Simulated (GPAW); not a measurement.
Entries from a set of simulations; values are calculated unless marked as measured.

```
! title: O K-edge XANES of VInO4 (Cmcm)
! method: X-ray absorption from dipole matrix elements to empty bands, plane-wave PAW LDA+U (and 1 further level or step)
! program: GPAW 26.7.0
! settings of one run: Hubbard u V: 4 eV, absorber element O, edge K, core hole FCH, cutoff 500 eV, 3×3×3 k-mesh, smearing width 0.02 eV, collinear spin, charge keyword 0 e, hole distance 5.153 Å, k mesh spectrum 4×4×3, empty bands 109, core width tabulated 0.1559 eV, starting moments 0 0 2 -2 0 0 0 0 0 0 0 0 μB
! cost: 9 runs, 19 min in all on 4 MPI ranks of Arm Neoverse V2, shared host (the runs of this entry)
! notes: The holes are only 5.2 Å apart, so the shape is probably not converged with cell size; no larger cell was run here. The mesh is coarse (0.33 Å⁻¹ between points), so small maxima may be mesh ripples. The structure is a published determination, not relaxed.
! absorber and edge: O K, atom 5 of the ground-state input (counted from 1)
! surroundings: 1 V at 1.79 Å and 2 In at 2.16 Å (distorted trigonal planar, site symmetry m)
! highest intensity below 16 eV: 1.2 eV above the zero, height 2.46
! photon energy of the zero (spin-polarised hole, raw): 525.7 eV (LDA puts this hole about 4 eV below PBE, itself good to a few eV)
CELL_PARAMETERS angstrom
2.88250 -4.27100 0.00000
2.88250 4.27100 0.00000
0.00000 0.00000 6.59200
ATOMIC_POSITIONS crystal
In 0.00000 0.00000 0.50000
In 0.00000 0.00000 0.00000
V 0.36258 0.63742 0.75000
V 0.63742 0.36258 0.25000
O 0.26200 0.21940 0.25000
O 0.73800 0.78060 0.75000
O 0.21940 0.26200 0.75000
O 0.78060 0.73800 0.25000
O 0.74970 0.25030 0.45660
O 0.25030 0.74970 0.95660
O 0.25030 0.74970 0.54340
O 0.74970 0.25030 0.04340
```

[Logs are printed without paths, hosts, clocks, repeated set-up lines and the standing remarks that a program may print on its own settings, such as how far it seeks lower states.]

[Hosts, paths, dates, database ids (printed as entryN), source tags and the programs' standing remarks are cut or masked in the printed files.]

[Lists of maxima count a maximum above −3 eV only where it reaches 4 % of the highest in the window and stands out from its surroundings by 2 % of it (1.5 % where it reaches 55 %); shoulders and weaker maxima are passed over, and of the rest the first, up to two pre-edge ones and the few strongest are named.]
